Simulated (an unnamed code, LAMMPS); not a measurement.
**Liquid ZrO2 at 3073 K (195 atoms): from LDA to hybrid functionals**

Wanted: a ladder of functionals for liquid ZrO2 at 3073 K (195 atoms) at one geometry.

Method: Kohn-Sham DFT, PBE, PAW (set soft_2), plane waves, in the unnamed code.

**Experiments to compare with.** High-energy synchrotron X-ray diffraction on an aerodynamically levitated, laser-heated ZrO2 drop at 2,600-2,800 °C gave the total correlation function T(r) (“Atomic and electronic structures of an extremely fragile liquid”, 2014, PMC4284809): nearest Zr–O distance 2.1 Å at 3073 K.

### Step 1. The starting structure

The cell holds 195 atoms: 130 O and 65 Zr. Its edges and angles: a = 14.398 Å, b = 14.398 Å, c = 14.398 Å, α = 90.0°, β = 90.0°, γ = 90.0°. 195 atoms (130 O, 65 Zr) placed at random at 4.46 g/cm³, melted at 4500 K for 20 ps at fixed volume with the Morse and Coulomb pair potential with partial charges (Pedone, Malavasi, Menziani, Cormack and Segre, J. Phys. Chem. B 110, 11780 (2006)). Snapshot at the end of a hold of 20 ps at 3073 K and fixed volume.

Before any run, some limits are plain. The network of bonds at the start is that of the classical potential that made the cell, and needn't be the one that DFT or experiment would give. Sampling is at Γ alone, for a cell whose shortest periodic width is 14 Å.

### Step 2. How the cell was made

A classical potential makes the cell.

This step: classical MD, Morse and Coulomb pair potential with partial charges (Pedone, Malavasi, Menziani, Cormack and Segre, J. Phys. Chem. B 110, 11780 (2006)) (LAMMPS 22 Jul 2025 - Update 4).

in.lmp reads:

```
# melt-quench of O130Zr65
units metal
atom_style charge
boundary p p p
region box block 0 14.3980 0 14.3980 0 14.3980
create_box 2 box
mass 1 15.9990   # O
mass 2 91.2240   # Zr
create_atoms 1 random 130 271685 NULL overlap 1.5 maxtry 2000
create_atoms 2 random 65 271692 NULL overlap 1.5 maxtry 2000
pair_style hybrid/overlay pedone 5.5 coul/long 8.0
pair_coeff * * coul/long
pair_coeff 1 1 pedone 0.042395 1.379316 3.618701 22   # O-O
pair_coeff 1 2 pedone 0.206237 2.479675 2.436997 1   # Zr-O
set type 1 charge -1.2
set type 2 charge 2.4
kspace_style pppm 1.0e-4
neigh_modify delay 0 every 1 check yes
thermo_style custom step time temp pe press density
thermo_modify norm yes
timestep 0.002
thermo 100
min_style cg
minimize 1e-4 1e-4 200 2000
reset_timestep 0
velocity all create 4500 271686 mom yes dist gaussian
fix lim all nve/limit 0.05
fix lan all langevin 4500 4500 0.2 271687 zero yes
thermo 500
run 1000 post no
unfix lim
unfix lan
thermo 1666
fix md all nvt temp 4500 4500 0.2
run 10000 post no
unfix md
thermo 1666
fix md all nvt temp 4500 3073 0.2
run 5000 post no
unfix md
compute msd all msd com yes
thermo 2500
fix md all nvt temp 3073 3073 0.2
run 10000 post no
print "== T3073: mean square displacement over the hold $(c_msd[4]:%.2f) A^2"
unfix md
uncompute msd
write_dump all custom T3073.dump id type xs ys zs modify sort id
```

The run is started by

```bash
$ lmp -in in.lmp -log none -nocite
```

Numbers of over 12 decimals in the logs are rounded to 6 here.

What it wrote:

```text
LAMMPS (22 Jul 2025 - Update 4)
Created orthogonal box = (0 0 0) to (14.398 14.398 14.398)
Created 130 atoms
Created 65 atoms
PPPM initialization ...
  G vector (1/distance) = 0.37727766
  grid = 15 15 15
  estimated relative force accuracy = 8.125329e-05
   Step          Time           Temp          PotEng         Press         Density
         0   0              0              0.067282316    1028194.1      4.4559895
        95   0.19           0             -14.977329     -39956.386      4.4559895
Minimization stats:
  Stopping criterion = energy tolerance
  Energy initial, next-to-last, final =
    0.0672823161193229  -14.9758641926567   -14.977329240961
  Force two-norm initial, final = 507.13295 3.4333027
  Iterations, force evaluations = 95 120
   Step          Time           Temp          PotEng         Press         Density
[... 8 lines left out ...]
      4998   9.996          4321.1387     -14.335747      8097.0348      4.4559895
      6664   13.328         4379.6343     -14.285955      25384.209      4.4559895
      8330   16.66          4556.6661     -14.447489     -3728.9372      4.4559895
      9996   19.992         4606.6988     -14.339161      10978.629      4.4559895
[... 1 line left out ...]
   Step          Time           Temp          PotEng         Press         Density
[... 5 lines left out ...]
   Step          Time           Temp          PotEng         Press         Density
[... 2 lines left out ...]
     20000   40             2974.0475     -14.593865     -16744.307      4.4559895
     22500   45             3185.3461     -14.597299     -3145.4043      4.4559895
     25000   50             3009.0451     -14.631958     -6981.0672      4.4559895
     26000   52             3249.3495     -14.629854     -26300.403      4.4559895
== T3073: mean square displacement over the hold 27.61 A^2
```

### Step 3. Plane-wave single point

The first run fixes the reference, at a cutoff of 420 eV.

input.yaml reads:

```yaml
crystal:
  lattice:
    - [14.398, 0.0, 0.0]
    - [0.0, 14.398, 0.0]
    - [0.0, 0.0, 14.398]
  atoms:
    - { symbol: O, position: [0.50911, 0.62941, 0.12966] }
    - { symbol: O, position: [0.00054, 0.22159, 0.38166] }
    - { symbol: O, position: [0.60483, 0.98481, 0.74707] }
    - { symbol: O, position: [0.69605, 0.36779, 0.76228] }
    - { symbol: O, position: [0.34039, 0.7323, 0.6991] }
    - { symbol: O, position: [0.77669, 0.08032, 0.85296] }
    - { symbol: O, position: [0.2351, 0.60805, 0.05866] }
    - { symbol: O, position: [0.13454, 0.61142, 0.37312] }
    - { symbol: O, position: [0.66486, 0.58814, 0.00488] }
    - { symbol: O, position: [0.00183, 0.70878, 0.42245] }
    - { symbol: O, position: [0.23242, 0.02056, 0.52476] }
    - { symbol: O, position: [0.44163, 0.44854, 0.23208] }
    - { symbol: O, position: [0.83308, 0.50945, 0.09629] }
    - { symbol: O, position: [0.0432, 0.06771, 0.524] }
    - { symbol: O, position: [0.42308, 0.82667, 0.45017] }
    - { symbol: O, position: [0.09271, 0.02631, 0.86145] }
    - { symbol: O, position: [0.0673, 0.7346, 0.6289] }
    - { symbol: O, position: [0.594, 0.4123, 0.90332] }
    - { symbol: O, position: [0.41672, 0.8587, 0.82025] }
    - { symbol: O, position: [0.2599, 0.15288, 0.24637] }
    - { symbol: O, position: [0.19253, 0.50214, 0.53463] }
    - { symbol: O, position: [0.16261, 0.41036, 0.94677] }
    - { symbol: O, position: [0.58682, 0.19914, 0.5273] }
    - { symbol: O, position: [0.92104, 0.4543, 0.39584] }
    - { symbol: O, position: [0.03915, 0.28088, 0.6531] }
    - { symbol: O, position: [0.58245, 0.72256, 0.64951] }
    - { symbol: O, position: [0.4973, 0.79459, 0.26268] }
    - { symbol: O, position: [0.86306, 0.36864, 0.56052] }
    - { symbol: O, position: [0.30655, 0.46809, 0.43022] }
    - { symbol: O, position: [0.20757, 0.98295, 0.2935] }
    - { symbol: O, position: [0.39605, 0.81941, 0.99154] }
    - { symbol: O, position: [0.33247, 0.67678, 0.36545] }
    [... 157 atom lines left out ...]
    - { symbol: Zr, position: [0.94391, 0.03345, 0.8608] }
    - { symbol: Zr, position: [0.72605, 0.92642, 0.47018] }
    - { symbol: Zr, position: [0.97389, 0.99089, 0.63597] }
    - { symbol: Zr, position: [0.38896, 0.95466, 0.47892] }
    - { symbol: Zr, position: [0.37173, 0.02839, 0.00376] }
    - { symbol: Zr, position: [0.52565, 0.8305, 0.93612] }
kpoints:
  mp_grid: { grid: [1, 1, 1] }
hamiltonian:
  xc: pbe
scf:
  occupations: { method: fermi_dirac, width: 0.05 }
output:
  forces: true
  stress: true
  populations: true
  dos:
    method: { smearing: { sigma: 0.08 } }
    de: 0.1
    projected: { site_lists: { O: [O], Zr: [Zr] } }
  eigenvalues: true
  write_density: true
  write_potential: true
  volumetric_format: npy
```

The run is started by

```bash
$ dft run input.yaml --threads 6 --pin off --max-ram 102400MiB --backend cuda --events-out ev --progress --plain --runs-dir out
```

What it wrote:

```text
Engine: dft, x86_64-unknown-linux-gnu
Pseudopotentials: kind: paw
Pseudopotential: O, paw, valence charge 6, recommended cutoff 420 eV (normal), O.paw
Pseudopotential: Zr, paw, valence charge 12, recommended cutoff 420 eV (normal), Zr.paw
Functional definition: PBE
  parameter kappa = 0.804
  parameter beta = 0.066725
  exchange = pbe_x(kappa = kappa, mu = beta*pi^2/3)
  correlation = pbe_c(beta = beta)
device memory: the entry about to start is reckoned to put 9.3 GiB on a device that reports 66.7 GiB free
GPU FFT provider: cuFFT
GPU libraries: cuBLAS 13.8.2, cuFFT 12.4.0, cuSOLVER 12.3.4
Crystal: 195 atoms, lattice volume = 2984.740 Å³
Basis set: ecut = 420 eV, 58077 PW (Γ), exchange–correlation on 200×200×200 points (8 copies of the dense FFT grid, shifted against one another)
Bands: 975, of which v1, the nominal top of the filled ones, is band 780 counted from 1 (779 counted from 0)
Symmetry: 1 space group operations
Space group: P1 (ITA 1), of the structure as read, at distance tolerance 1.4e-4 Å
k-points: 1
Non-local potential: O, projectors of the file, l = 0: 2, l = 1: 2, l = 2: 1
Non-local potential: Zr, projectors of the file, l = 0: 3, l = 1: 2, l = 2: 2, l = 3: 2
PAW form: soft (Blöchl's): semilocal exchange-correlation on the pseudo side does not see the compensation charge
PAW one-centre angular grid: O, 110 points (default); XC on 64 Gauss nodes
PAW one-centre angular grid: Zr, 590 points (default); XC on 64 Gauss nodes
Initial density: superposition of atomic densities (neutral atoms: chi_scale 0, normalization atom), corrected by the library's trained network
Initial wavefunctions: pseudopotential atomic-orbital guess
GPU buffer pool allocated for 1000000 grid points (all kernels)
GPU transforms: local potential and band sums: pruned to the plane-wave sphere, on 100×100×100
Functional: x = pbe(κ = 0.804, μ = 0.219515), c = pbe(β = 0.066725)
SCF iter   1: F=—  HF=-345951.669210 eV  |F-HF|=—  |Δ(HF+E_count)|=         —  Δρ=5.48e-3  dr2=1.19e0  ethr=1.77e-3  ⟨swp⟩=4.0  Hψ=3560  notcnv=0  defer=105
preconditioner: auto → Resta (q_TF=auto, 2.449 Å⁻¹)  ε∞=5.9  [insulator: Δε(μ)=0.875 eV  Ē_g=9.873 eV  σ=0.050 eV  W_gap=1.00  n_scr=738 (ndim 8)  ℏωp=21.9 eV  f_vac=0.107  D(μ)=0.01/eV (n_scr^D=0)  ε∞_Penn≈5.9]
SCF iter   2: F=—  HF=-345951.513932 eV  |F-HF|=—  |Δ(HF+E_count)|=   1.55e-1  Δρ=3.14e-3  dr2=2.63e-1  ethr=7.64e-5  ⟨swp⟩=2.0  Hψ=1571  notcnv=0  defer=138
SCF iter   3: F=—  HF=-345951.500128 eV  |F-HF|=—  |Δ(HF+E_count)|=   1.38e-2  Δρ=1.55e-3  dr2=1.12e-1  ethr=1.68e-5  ⟨swp⟩=2.0  Hψ=1265  notcnv=0  defer=138
SCF iter   4: F=—  HF=-345951.501235 eV  |F-HF|=—  |Δ(HF+E_count)|=   1.11e-3  Δρ=7.44e-4  dr2=2.26e-2  ethr=7.18e-6  ⟨swp⟩=2.0  Hψ=1230  notcnv=0  defer=138
SCF iter   5: F=—  HF=-345951.498274 eV  |F-HF|=—  |Δ(HF+E_count)|=   2.96e-3  Δρ=4.17e-4  dr2=7.32e-3  ethr=1.45e-6  ⟨swp⟩=2.0  Hψ=1533  notcnv=0  defer=151
SCF iter   6: F=—  HF=-345951.500391 eV  |F-HF|=—  |Δ(HF+E_count)|=   2.12e-3  Δρ=1.93e-4  dr2=1.61e-3  ethr=4.69e-7  ⟨swp⟩=2.0  Hψ=1266  notcnv=0  defer=151
SCF iter   7: F=—  HF=-345951.499146 eV  |F-HF|=—  |Δ(HF+E_count)|=   1.25e-3  Δρ=1.13e-4  dr2=5.51e-4  ethr=1.03e-7  ⟨swp⟩=2.0  Hψ=1338  notcnv=0  defer=151
SCF iter   8: F=—  HF=-345951.499387 eV  |F-HF|=—  |Δ(HF+E_count)|=   2.42e-4  Δρ=5.27e-5  dr2=1.32e-4  ethr=3.53e-8  ⟨swp⟩=2.0  Hψ=1541  notcnv=0  defer=151
SCF iter   9: F=—  HF=-345951.497345 eV  |F-HF|=—  |Δ(HF+E_count)|=   2.04e-3  Δρ=2.76e-5  dr2=3.59e-5  ethr=8.43e-9  ⟨swp⟩=2.0  Hψ=1232  notcnv=0  defer=151
SCF iter  10: F=—  HF=-345951.497070 eV  |F-HF|=—  |Δ(HF+E_count)|=   2.75e-4  Δρ=1.64e-5  dr2=1.09e-5  ethr=2.30e-9  ⟨swp⟩=2.0  Hψ=1597  notcnv=0  defer=151
SCF iter  11: F=—  HF=-345951.497076 eV  |F-HF|=—  |Δ(HF+E_count)|=   6.05e-6  Δρ=9.84e-6  dr2=3.52e-6  ethr=6.99e-10  ⟨swp⟩=3.0  Hψ=1536  notcnv=0  defer=151
SCF iter  12: F=—  HF=-345951.497077 eV  |F-HF|=—  |Δ(HF+E_count)|=   8.81e-7  Δρ=6.31e-6  dr2=1.33e-6  ethr=2.26e-10  ⟨swp⟩=2.0  Hψ=1344  notcnv=0  defer=151
SCF iter  13: F=—  HF=-345951.497077 eV  |F-HF|=—  |Δ(HF+E_count)|=   4.13e-7  Δρ=2.22e-6  dr2=2.16e-7  ethr=8.52e-11  ⟨swp⟩=2.0  Hψ=1535  notcnv=0  defer=151
SCF iter  14: F=—  HF=-345951.497077 eV  |F-HF|=—  |Δ(HF+E_count)|=   1.41e-7  Δρ=2.15e-6  dr2=1.58e-7  ethr=6.41e-12  ⟨swp⟩=20.0  Hψ=10655  notcnv=0
SCF iter  15: F=-345951.497077 eV  HF=-345951.497077 eV  |F-HF|=9.55e-9  |Δ(HF+E_count)|=   5.59e-9  Δρ=6.57e-7  dr2=1.59e-8  ethr=6.41e-12  ⟨swp⟩=7.0  Hψ=5408  notcnv=0
SCF 1 converged in 15 iterations: F = -345951.497077 eV  dr2 = 1.59e-8
  greatest PAW one-centre occupation: 0.996 electrons in one spin orbital (limit 2), on the Zr atom at site 131 (counted from 0), in its partial waves of l = 0
WARN: The input density's exchange-correlation potential varies sharply where the density is thin. Do not read a vacuum level from v_tot or v_xc, or from such a field of the output density. On a cell that repeats whose density bears no net charge and no dipole along the vacuum's axis use v_es (v_loc + v_h of the components); [...]
SCF converged after 15 iterations
Free energy (F): -345951.497077 eV
Harris-Foulkes:  -345951.497077 eV  (|F-HF|=9.55e-9)
Internal energy: -345951.483315 eV  (E = F + TS)
E sigma→0 (E₀):  -345951.490196 eV
Entropy (-TS):   -0.013763 eV (-0.071 meV/atom)
Fermi energy:    8.606137 eV
--- Per-component energies (eV) ---
  E_band       = -11695.269389
  E_kinetic    = 44160.946049
  E_local      = -116454.694606  (includes V_loc(G=0)·N_el)
  E_nonlocal   = 11177.360817
  E_hartree    = 41871.755414
  E_xc         = -20086.916899
  E_vxc        = -24619.608565  (∫ρ·V_xc dr)
  E_paw        = -212435.627410  (= ΣΔE_a)
  E_vpaw       = -9703.105719  (= ΣTr[D̂ρ^β])
  E_aug_tail   = 0.317025  (compensation charges beyond the density's cutoff)
  E_ewald      = -94184.623705
  E_smearing   = -0.013763  (= −TS)
  E_closure    = -0.000000  (closes the sum)
  Σ components = -345951.497077   (vs F -345951.497077, Δ=0.00e0)
--- Forces (eV/Å), atoms counted from 1 ---
  atom   1  O     -1.87343166     1.92875505    -0.20773113
  atom   2  O      0.62541470    -2.58791438     2.87890803
  atom   3  O      0.90040778    -1.15062402    -1.55058991
  atom   4  O      1.07463855    -0.84994974    -0.45443650
  atom   5  O     -0.08331614     1.10624845    -2.23606003
  atom   6  O     -0.28609072    -1.66746396     0.45096677
  atom   7  O     -2.31349748     2.50065417     1.11727014
  atom   8  O      1.14267912    -0.03696024    -0.53231434
  atom   9  O     -0.63639169     0.24274001    -1.85902462
  atom  10  O     -0.47641546    -0.11799804    -0.78122186
  atom  11  O      0.49890332    -0.37085939    -2.70976366
  atom  12  O     -1.63781941    -1.38310191     0.57760099
  atom  13  O      0.65260016    -1.37609266     2.15255284
  atom  14  O     -2.00215398     1.30197427     0.20242870
[...]
atom 194  Zr    -2.73237564     1.68377530     0.60887712
  atom 195  Zr     0.45179868     0.40417169    -1.75782512
  max |Σ_I F_I| component: 2.77e-5 eV/Å
--- Stress (GPa, compression-positive) ---
      -10.591418       0.272394       0.631942
        0.272394      -8.182998       0.222085
        0.631942       0.222085      -8.194912
  P = ⅓ Tr σ = -8.9898 GPa (-89.898 kbar)
--- Band table (eV) ---
  k-point 0: bands = ["-43.0950", "-42.6559", "-42.6302", "-42.5728", [... 959 levels ...], "12.3240", "12.3364", "12.3586", "12.3716", "12.3788", "12.3864", "12.4036", "12.4119", "12.4515", "12.4623", "12.4772", "12.4946"]
--- Löwdin populations: 195 sites ---
  site symbol       q [e]
     0      O      6.7153
     1      O      6.6621
     2      O      6.6619
[...]
194     Zr     10.6274
  spilling = 0.004710 (of n_electrons = 1560.000000)
```

Wall time 8.9 s (1 × NVIDIA H100 80GB HBM3 with 6 threads of AMD EPYC 7R13 (Zen 3), shared host); peak memory 1.6 GiB.

Reading the cycles: dr2 is the Hartree energy of the density residual (eV), the measure of convergence; HF is the Harris–Foulkes estimate of the energy, which meets the free energy F at convergence.

That memory is the host's; the program planned up to 9.3 GiB on the GPU.

The program notes that the exchange-correlation potential is rough where the density is thin.

Read from the output:

```yaml
free_energy: -345951.4971 eV
free_energy_per_atom: -1774.1102 eV/atom
scf_cycles: 15
pressure: -8.99 GPa
r_m_s_force_component: 1.552 eV/Å
longest_force: 5.806 eV/Å
fermi_energy: 8.606 eV
spacing_of_highest_filled_and_lowest_empty_level: 0.4354 eV
spilling_of_the_projection: 0.00471
```

The r.m.s. force component of 1.6 eV/Å and the pressure of -9.0 GPa set the scale for the differences below.

(Part 1 of 3 ends here.)

[Logs are printed without paths, hosts, clocks, repeated set-up lines and the standing remarks that a program may print on its own settings, such as how far it seeks lower states.]

[Hosts, paths, dates, database ids (printed as entryN), source tags and the programs' standing remarks are cut or masked in the printed files.]
